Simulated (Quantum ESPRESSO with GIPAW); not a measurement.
# Al4C3: which site gives which 13C line?

The values are calculated: DFT, PBEsol, plane-wave PAW (pslibrary 1.0.0 recipes), scalar-relativistic, GIPAW shieldings (Quantum ESPRESSO with GIPAW, a patched development version). Reference lines, from the same functional and files: 13C: δ = (162.2 − σ), zero at TMS, fitted to 5 measured values, from C, Li2CO3, MgCO3, Na2CO3 and SiC, with a scatter of 0.85 ppm r.m.s., on σ without the shape term. Kinds of site that fitted badly were split off after the misses were seen, so the scatter is that of the points kept. Spans are on the shift scale.

```
CELL_PARAMETERS angstrom
1.66450 0.96100 8.32667
-1.66450 0.96100 8.32667
0.00000 -1.92200 8.32667
ATOMIC_POSITIONS crystal
Al 0.70650 0.70650 0.70650
Al 0.29350 0.29350 0.29350
Al 0.87006 0.87006 0.87006
Al 0.12994 0.12994 0.12994
C 0.00000 0.00000 0.00000
C 0.78330 0.78330 0.78330
C 0.21670 0.21670 0.21670
```

The cell is an entry of the Crystallography Open Database; it need not be the form that is stable at ambient conditions. The coordinates shown are those after relaxation (atoms relaxed).

The C sites:

| site | atom no. | atoms in cell | site symmetry | surroundings | bonds (Å) |
| --- | --- | --- | --- | --- | --- |
| C(1) | 5 | 1 | -3m | CAl6 | 2.164 |
| C(2) | 6 | 2 | 3m | CAl5 | 1.92 to 2.17 |

The lines to be assigned:

| line | δ_iso (ppm) | relative area | span (ppm) | skew |
| --- | --- | --- | --- | --- |
| A | 59.7 | 1 | 36.6 | 1.00 |
| B | 43.9 | 2 | 1.8 | 1.00 |

Simulated spectrum: 13C MAS at 15 kHz, 20 T (214.2 MHz), lines broadened by 0.8 ppm; rigid lattice, with dipolar and J couplings left out. Its lines over 1.5 % of the strongest:

| δ (ppm) | area |
| --- | --- |
| 59.7 | 0.49 |
| 43.9 | 1.00 |

**Question.** Which site gives which line?

By the calculation: A is C(1) (CAl6); B is C(2) (CAl5). The areas settle A and B, whose multiplicities are unique. The bonded neighbours set the region: A with Al6; B with Al5.

Measured cost of this study's runs, whether or not they are used above (PBEsol, Al4C3, 7 atoms), all on 4 MPI ranks of Arm Neoverse V1, shared host:

| program | run | k-mesh | cutoff | wall time |
| --- | --- | --- | --- | --- |
| Quantum ESPRESSO's pw.x | SCF | 7×7×7 | 55 Ry | 100 s |
| Quantum ESPRESSO's pw.x | relaxation of atoms | 8×8×8 | 50 Ry | 13 min |
| Quantum ESPRESSO's pw.x | SCF | 10×10×10 | 55 Ry | 7.1 min |
| Quantum ESPRESSO's gipaw.x | NMR shieldings | 10×10×10 | 55 Ry | 53 min |

Each time is that of one step. Some steps read the files of earlier runs, which need not all be listed here.

[Banner, clock, file and message-heading lines were taken out of the pw.x and gipaw.x logs.]

[Logs are printed without paths, hosts, clocks, repeated set-up lines and the standing remarks that a program may print on its own settings, such as how far it seeks lower states.]

[Hosts, paths, dates, database ids (printed as entryN), source tags and the programs' standing remarks are cut or masked in the printed files.]

[This study's Quantum ESPRESSO runs used a patched development version (8.0dev).]
